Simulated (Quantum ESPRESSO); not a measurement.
# Angle-resolved view of bilayer P, part 4 of 11

Wanted: the bands by layer, the work function or ionisation potential, and valence spectra of bilayer P.

Quantum ESPRESSO 7.5; DFT, PBE, plane waves, ultrasoft GBRV pseudopotentials, scalar-relativistic.

So far, gap on the k-mesh (eV): step 2 (the crystal that the slab is cut from: self-consistent run) 0.164.

## (5) Relaxing the atoms

System of this step: P. The cell holds 8 atoms: 8 P. Cell: a = 4.379 Å, b = 3.316 Å, c = 22.373 Å, α = 90.0°, β = 90.0°, γ = 90.0°. It derives from P. How the cell was made: sheets cut from a layered crystal; 2 sheets. Regions: L1, 2 atoms (2 P); L2, 2 atoms (2 P); L3, 2 atoms (2 P); rest, 2 atoms (2 P). Vacuum lies along c.

Levels and vacuum steps follow bond lengths, so the atoms are relaxed first. A dispersion term is on, which sets the spacing of the sheets.

The input, relax.in:

```
&control
  calculation = 'relax'
  prefix = 'pes'
  outdir = './tmp'
  pseudo_dir = './pp'
  tprnfor = .true.
  nstep = 45
  forc_conv_thr = 0.00117
/
&system
  ibrav = 0
  nat = 8
  ntyp = 1
  ecutwfc = 40.0
  ecutrho = 200.0
  occupations = 'smearing'
  nbnd = 28
  smearing = 'fd'
  degauss = 0.00147
  vdw_corr = 'dft-d3'
  dftd3_version = 4
/
&electrons
  conv_thr = 8e-09
  mixing_beta = 0.3
  electron_maxstep = 120
  mixing_mode = 'local-TF'
/
&ions
/
ATOMIC_SPECIES
P 30.9738 p_pbe_v1.5.uspp.F.UPF
CELL_PARAMETERS angstrom
 4.379300000 0.000000000 0.000000000
 0.000000000 3.316400000 0.000000000
 0.000000000 0.000000000 22.372768160
ATOMIC_POSITIONS crystal
P 0.419320000 0.500000000 0.664771031
P 0.080680000 0.000000000 0.664771031
P 0.919320000 0.000000000 0.569531669
P 0.580680000 0.500000000 0.569531669
P 0.419320000 0.000000000 0.430468331
P 0.080680000 0.500000000 0.430468331
P 0.919320000 0.500000000 0.335228969
P 0.580680000 0.000000000 0.335228969
K_POINTS automatic
6 6 1 0 0 0
```

Launch:

```
$ OMP_NUM_THREADS=1 mpirun -n 8 pw.x -nk 4 -in relax.in > relax.out
```

The program printed:

```text
[banner, memory and clock lines left out]
Program PWSCF v.7.5 starts

          URL

     Message from routine setup:
     using ibrav=0 with symmetry is DISCOURAGED, use correct ibrav instead

     bravais-lattice index     =            0
     lattice parameter (alat)  =       8.2757  a.u.
     unit-cell volume          =    2192.7440 (a.u.)^3
     number of atoms/cell      =            8
     number of atomic types    =            1
     number of electrons       =        40.00
     number of Kohn-Sham states=           28
     kinetic-energy cutoff     =      40.0000  Ry
     charge density cutoff     =     200.0000  Ry
     scf convergence threshold =      8.0E-09
     mixing beta               =       0.3000
     number of iterations used =            8  local-TF  mixing
     energy convergence thresh.=      1.0E-04
     force convergence thresh. =      1.2E-03
     Exchange-correlation=  SLA  PW   PBX  PBC
                           (   1   4   3   4   0   0   0)
     nstep                     =           45

     celldm(1)=   8.275678  celldm(2)=   0.000000  celldm(3)=   0.000000
     celldm(4)=   0.000000  celldm(5)=   0.000000  celldm(6)=   0.000000

     crystal axes: (cart. coord. in units of alat)
               a(1) = (   1.000000   0.000000   0.000000 )
               a(2) = (   0.000000   0.757290   0.000000 )
               a(3) = (   0.000000   0.000000   5.108754 )

     reciprocal axes: (cart. coord. in units 2 pi/alat)
               b(1) = (  1.000000  0.000000  0.000000 )
               b(2) = (  0.000000  1.320498  0.000000 )
               b(3) = (  0.000000  0.000000  0.195742 )

     PseudoPot. # 1 for P  read from file:
     ./pp/p_pbe_v1.5.uspp.F.UPF
     Pseudo is Ultrasoft + core correction, Zval =  5.0
     Generated by new atomic code, or converted to UPF format
     Using radial grid of  903 points,  6 beta functions with:
                l(1) =   0
                l(2) =   0
                l(3) =   1
                l(4) =   1
                l(5) =   2
                l(6) =   2
     Q(r) pseudized with  8 coefficients,  rinner =    1.300   1.300   1.300
                                                       1.300   1.300

     atomic species   valence    mass     pseudopotential
     P                 5.00    30.97380     P ( 1.00)

      8 Sym. Ops., with inversion, found ( 6 have fractional translation)

   Cartesian axes

     site n.     atom                  positions (alat units)
         1        P      tau(   1) = (   0.4193200   0.3786450   3.3961519  )
         2        P      tau(   2) = (   0.0806800   0.0000000   3.3961519  )
         3        P      tau(   3) = (   0.9193200   0.0000000   2.9095974  )
         4        P      tau(   4) = (   0.5806800   0.3786450   2.9095974  )
         5        P      tau(   5) = (   0.4193200   0.0000000   2.1991570  )
         6        P      tau(   6) = (   0.0806800   0.3786450   2.1991570  )
         7        P      tau(   7) = (   0.9193200   0.3786450   1.7126025  )
         8        P      tau(   8) = (   0.5806800   0.0000000   1.7126025  )

     DFT-D3 Dispersion Correction (3-body terms):
       Reference C6 values for interpolation:

         atom   Coordination number   C6
         P          0.000           383.38
         P          0.995           361.25
         P          2.010           351.11
         P          2.986           303.38

       Values used:

         atom   Coordination number  R0_AB[au]  C6      C8
         P          3.870            3.309    303.38  16807.07
         P          3.870            3.309    303.38  16807.07
         P          4.028            3.309    303.38  16807.03
         P          4.028            3.309    303.38  16807.03
         P          4.028            3.309    303.38  16807.03
         P          4.028            3.309    303.38  16807.03
         P          3.870            3.309    303.38  16807.07
         P          3.870            3.309    303.38  16807.07

         Molecular C6 ( Ry / a.u.^6 ) =     19416.18

     number of k points=    16  Fermi-Dirac smearing, width (Ry)=  0.0015
                       cart. coord. in units 2pi/alat
        k(    1) = (   0.0000000   0.0000000   0.0000000), wk =   0.0555556
        k(    2) = (   0.0000000   0.2200830   0.0000000), wk =   0.1111111
        k(    3) = (   0.0000000   0.4401660   0.0000000), wk =   0.1111111
        k(    4) = (   0.0000000  -0.6602491   0.0000000), wk =   0.0555556
        k(    5) = (   0.1666667   0.0000000   0.0000000), wk =   0.1111111
        k(    6) = (   0.1666667   0.2200830   0.0000000), wk =   0.2222222
        k(    7) = (   0.1666667   0.4401660   0.0000000), wk =   0.2222222
        k(    8) = (   0.1666667  -0.6602491   0.0000000), wk =   0.1111111
        k(    9) = (   0.3333333   0.0000000   0.0000000), wk =   0.1111111
        k(   10) = (   0.3333333   0.2200830   0.0000000), wk =   0.2222222
        k(   11) = (   0.3333333   0.4401660   0.0000000), wk =   0.2222222
        k(   12) = (   0.3333333  -0.6602491   0.0000000), wk =   0.1111111
        k(   13) = (  -0.5000000   0.0000000   0.0000000), wk =   0.0555556
        k(   14) = (  -0.5000000   0.2200830   0.0000000), wk =   0.1111111
        k(   15) = (  -0.5000000   0.4401660   0.0000000), wk =   0.1111111
        k(   16) = (  -0.5000000  -0.6602491   0.0000000), wk =   0.0555556

     Dense  grid:   104675 G-vectors     FFT dimensions: (  40,  30, 192)

     Smooth grid:    75031 G-vectors     FFT dimensions: (  36,  30, 180)

     Initial potential from superposition of free atoms

     starting charge      39.9987, renormalised to      40.0000

     negative rho (up, down):  1.140E-04 0.000E+00
     Starting wfcs are   32 randomized atomic wfcs

     per-process dynamical memory:    52.7 Mb

     Self-consistent Calculation

     iteration #  1     ecut=    40.00 Ry     beta= 0.30
     Davidson diagonalization with overlap
     ethr =  1.00E-02,  avg # of iterations =  2.9

     Threshold (ethr) on eigenvalues was too large:
     Diagonalizing with lowered threshold

     Davidson diagonalization with overlap
     ethr =  2.90E-04,  avg # of iterations =  3.6

     negative rho (up, down):  3.488E-06 0.000E+00

     total energy              =    -124.31468354 Ry
     estimated scf accuracy    <       0.11895854 Ry

     iteration #  2     ecut=    40.00 Ry     beta= 0.30
     Davidson diagonalization with overlap
     ethr =  2.97E-04,  avg # of iterations =  1.0

     total energy              =    -124.29883011 Ry
     estimated scf accuracy    <       0.07507612 Ry

[...]
Total force =     0.003550     Total SCF correction =     0.000004
     Energy error            =      2.7E-05 Ry
     Gradient error          =      1.6E-03 Ry/Bohr

     number of scf cycles    =   3
     number of bfgs steps    =   2

     energy             old  =    -124.3021992832 Ry
     energy             new  =    -124.3022264443 Ry

     CASE: energy            _new < energy            _old

     new trust radius        =       0.0051246427 bohr
     new conv_thr            =            8.0E-11 Ry

ATOMIC_POSITIONS (crystal)
[...]
XML data file
     NEW-OLD atomic charge density approx. for the potential

[...]
per-process dynamical memory:    78.0 Mb

     Self-consistent Calculation

     iteration #  1     ecut=    40.00 Ry     beta= 0.30
[...]
Threshold (ethr) on eigenvalues was too large:
     Diagonalizing with lowered threshold

     Davidson diagonalization with overlap
     ethr =  1.87E-08,  avg # of iterations =  4.4

[...]
total energy              =    -124.30225506 Ry
     estimated scf accuracy    <       0.00000212 Ry

     iteration #  2     ecut=    40.00 Ry     beta= 0.30
     Davidson diagonalization with overlap
     ethr =  5.29E-09,  avg # of iterations =  2.8

     negative rho (up, down):  3.142E-04 0.000E+00

     total energy              =    -124.30225494 Ry
     estimated scf accuracy    <       0.00000127 Ry

     iteration #  3     ecut=    40.00 Ry     beta= 0.30
     Davidson diagonalization with overlap
     ethr =  3.18E-09,  avg # of iterations =  3.8

     negative rho (up, down):  3.138E-04 0.000E+00

     total energy              =    -124.30225523 Ry
     estimated scf accuracy    <       0.00000001 Ry

     iteration #  4     ecut=    40.00 Ry     beta= 0.30
     Davidson diagonalization with overlap
     ethr =  3.34E-11,  avg # of iterations =  9.8

     negative rho (up, down):  3.133E-04 0.000E+00

     total energy              =    -124.30225537 Ry
     estimated scf accuracy    <       0.00000001 Ry

     iteration #  5     ecut=    40.00 Ry     beta= 0.30
     Davidson diagonalization with overlap
     ethr =  2.56E-11,  avg # of iterations =  1.0

     negative rho (up, down):  3.125E-04 0.000E+00

     total energy              =    -124.30225538 Ry
     estimated scf accuracy    <          5.3E-09 Ry

     iteration #  6     ecut=    40.00 Ry     beta= 0.30
     Davidson diagonalization with overlap
     ethr =  1.32E-11,  avg # of iterations =  2.0

     negative rho (up, down):  3.125E-04 0.000E+00

     total energy              =    -124.30225538 Ry
     estimated scf accuracy    <          4.2E-10 Ry

     iteration #  7     ecut=    40.00 Ry     beta= 0.30
     Davidson diagonalization with overlap
     ethr =  1.06E-12,  avg # of iterations =  4.7

     negative rho (up, down):  3.124E-04 0.000E+00

     total energy              =    -124.30225538 Ry
     estimated scf accuracy    <          1.5E-10 Ry

     iteration #  8     ecut=    40.00 Ry     beta= 0.30
     Davidson diagonalization with overlap
     ethr =  3.68E-13,  avg # of iterations =  3.1

     negative rho (up, down):  3.133E-04 0.000E+00

     End of self-consistent calculation

[...]
k = 0.0000 0.2201 0.0000 (  9397 PWs)   bands (ev):

[...]
k = 0.0000 0.4402 0.0000 (  9380 PWs)   bands (ev):

[...]
k = 0.0000-0.6602 0.0000 (  9356 PWs)   bands (ev):

[...]
k = 0.1667 0.0000 0.0000 (  9397 PWs)   bands (ev):

[...]
k = 0.1667 0.2201 0.0000 (  9388 PWs)   bands (ev):

[...]
k = 0.1667 0.4402 0.0000 (  9362 PWs)   bands (ev):

[...]
k = 0.1667-0.6602 0.0000 (  9360 PWs)   bands (ev):

[...]
k = 0.3333 0.0000 0.0000 (  9360 PWs)   bands (ev):

[...]
3.2313   3.6550   3.7571   3.9403

          k = 0.3333 0.2201 0.0000 (  9347 PWs)   bands (ev):

[...]
3.7627   4.1606   4.6678   4.6701

          k = 0.3333 0.4402 0.0000 (  9350 PWs)   bands (ev):

[...]
4.1557   4.3618   4.3821   4.6528

          k = 0.3333-0.6602 0.0000 (  9386 PWs)   bands (ev):

[...]
3.7236   3.7236   4.1100   4.1100

          k =-0.5000 0.0000 0.0000 (  9352 PWs)   bands (ev):

[...]
3.8996   3.8997   4.0329   4.1213

          k =-0.5000 0.2201 0.0000 (  9340 PWs)   bands (ev):

[...]
-3.9423  -3.9423  -3.8109  -3.8109  -2.7939  -2.7939  -1.8141  -1.8141
    -0.3851  -0.3851  -0.1924  -0.1924   3.3010   3.3010   3.4378   3.4378
     3.9589   3.9589   4.8510   4.8510

          k =-0.5000 0.4402 0.0000 (  9352 PWs)   bands (ev):

   -12.0509 -12.0509 -11.9963 -11.9963  -8.2515  -8.2515  -8.0928  -8.0928
    -5.3873  -5.3873  -5.0597  -5.0597  -2.9537  -2.9537  -2.5053  -2.5053
    -1.3438  -1.3438  -0.6009  -0.6009   3.2229   3.2229   4.1521   4.1521
     4.3338   4.3338   4.4017   4.4017

          k =-0.5000-0.6602 0.0000 (  9372 PWs)   bands (ev):

   -11.2094 -11.2094 -11.2094 -11.2094  -9.1418  -9.1418  -9.1418  -9.1418
    -4.5169  -4.5169  -4.5169  -4.5169  -4.1117  -4.1117  -4.1117  -4.1117
    -0.7578  -0.7578  -0.7578  -0.7578   3.1278   3.1278   3.1278   3.1278
     5.1360   5.1360   5.1360   5.1360

     the Fermi energy is     1.2351 ev

!    total energy              =    -124.30225537 Ry
     estimated scf accuracy    <          3.2E-11 Ry
     smearing contrib. (-TS)   =      -0.00000218 Ry
     internal energy E=F+TS    =    -124.30225320 Ry

     The total energy is F=E-TS. E is the sum of the following terms:
     one-electron contribution =    -822.36999075 Ry
     hartree contribution      =     421.50533005 Ry
     xc contribution           =     -47.26617312 Ry
     ewald contribution        =     324.00332307 Ry
     DFT-D3 Dispersion         =      -0.17474244 Ry

     convergence has been achieved in   8 iterations

     negative rho (up, down):  3.133E-04 0.000E+00

     Forces acting on atoms (cartesian axes, Ry/au):

     atom    1 type  1   force =     0.00023313   -0.00000000   -0.00109852
     atom    2 type  1   force =    -0.00023313    0.00000000   -0.00109852
     atom    3 type  1   force =    -0.00039844    0.00000000   -0.00105624
     atom    4 type  1   force =     0.00039844    0.00000000   -0.00105624
     atom    5 type  1   force =    -0.00039844    0.00000000    0.00105624
     atom    6 type  1   force =     0.00039844   -0.00000000    0.00105624
     atom    7 type  1   force =     0.00023313   -0.00000000    0.00109852
     atom    8 type  1   force =    -0.00023313   -0.00000000    0.00109852

     Total force =     0.003185     Total SCF correction =     0.000006
     Energy error            =      2.9E-05 Ry
     Gradient error          =      1.1E-03 Ry/Bohr

     bfgs converged in   4 scf cycles and   3 bfgs steps
     (criteria: energy <  1.0E-04 Ry, force <  1.2E-03 Ry/Bohr)

     End of BFGS Geometry Optimization

     Final energy             =    -124.3022553723 Ry

     File ./tmp/pes.bfgs deleted, as requested
Begin final coordinates

ATOMIC_POSITIONS (crystal)
P                0.4193118368        0.5000000000        0.6647457899
P                0.0806881632        0.0000000000        0.6647457899
P                0.9200008129        0.0000000000        0.5692926790
P                0.5799991871        0.5000000000        0.5692926790
P                0.4200008129        0.0000000000        0.4307073210
P                0.0799991871        0.5000000000        0.4307073210
P                0.9193118368        0.5000000000        0.3352542101
P                0.5806881632        0.0000000000        0.3352542101
End final coordinates

     XML data file, charge density, pseudopotentials, collected wavefunctions

                                        0.00s GPU  (     656 calls)
```

The job ended after 1.8 min (8 MPI ranks of Arm Neoverse N1, shared host; 15 min of CPU time).

The steps of the relaxation:

| step | energy less that of the first step (eV) | largest force (eV/Å) |
| --- | --- | --- |
| 1 | 0.0000 | 0.0799 |
| 2 | -0.0005 | 0.0597 |
| 3 | -0.0008 | 0.0430 |
| 4 | -0.0012 | 0.0290 |

A gap read on the k-mesh alone can miss the band edges.

Numbers from this step:

```yaml
free_energy: -1691.2183 eV
fermi_energy: 1.235 eV
gap_on_the_k_mesh: 0.2523 eV
```

(Continued in part 5 of 11.)

[Logs are printed without paths, hosts, clocks, repeated set-up lines and the standing remarks that a program may print on its own settings, such as how far it seeks lower states.]

[Hosts, paths, dates, database ids (printed as entryN), source tags and the programs' standing remarks are cut or masked in the printed files.]

[Maps of the electrostatic potential energy from the unnamed code leave out the sawtooth potential of an applied field or a dipole correction, so their vacuum need not be flat; work functions include it.]
